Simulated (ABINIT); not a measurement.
An input for ABINIT 10.8.3 (SnS2 (Berndtite-2T)):

```
acell 3*1.0 Angstrom
rprim 
  3.639000000016 -0.000000000004 0.000000000000
  -1.819500000005 3.151466444388 0.000000000000
  0.000000000000 0.000000000000 5.868000000000
ntypat 2
znucl 50 16
natom 3
typat 1 2 2
xred 
  0.000000000000 0.000000000000 0.000000000000
  0.333333333333 0.666666666667 0.250000000000
  0.666666666667 0.333333333333 0.750000000000
pp_dirpath "pseudos"
pseudos "Sn.upf, S.upf"
ecut 32
ngkpt 3 3 4
nshiftk 1
shiftk 0 0 0
kptopt 1
chksymbreak 0
istwfk *1
occopt 1
irdwfk 1
optdriver 4
nband 213
gwcalctyp 1
ecutsigx 32
symsigma 1
nkptgw 2
kptgw 
  0.0000000000 0.0000000000 0.0000000000
  -0.3333333333 0.0000000000 0.2500000000
bdgw 
  11 15
  12 15
ecuteps 7
irdscr 1
nomegasi 12
omegasimax 25 eV
indata_prefix "in"
outdata_prefix "out"
tmpdata_prefix "tmp"
```

The database entry behind the starting cell differs from later determinations by our own check (c about 0.5 % short), so it need not match the best structure at ambient conditions.

```sh
OMP_NUM_THREADS=1 mpirun -n 8 abinit run.abi > log
```

**Question.** How long will it take on 8 MPI ranks of Intel Xeon 6975P-C (Granite Rapids), shared host, and how much memory?

It took 19 s; on shared hardware allow 9.4 s to 37 s. Peak host memory was 2.7 GiB.

[Paths, hosts, dates, memory and timing lines, banners, echoed tables and standing remarks are left out of the program output.]

[Logs are printed without paths, hosts, clocks, repeated set-up lines and the standing remarks that a program may print on its own settings, such as how far it seeks lower states.]

[Runs of the session that timed out or met a known fault of the program may be left out.]

[Hosts, paths, dates, database ids (printed as entryN), source tags and the programs' standing remarks are cut or masked in the printed files.]

[G0W0 gaps are taken among the corrected bands and points alone; a level outside them can change the order at an edge.]

[Where the unnamed code stands beside ABINIT at settings called matched, ABINIT's density can come from a denser mesh and the files from another edition; pairs whose starting gaps differed by over 0.03 eV were left out, so agreement reads better than it is.]
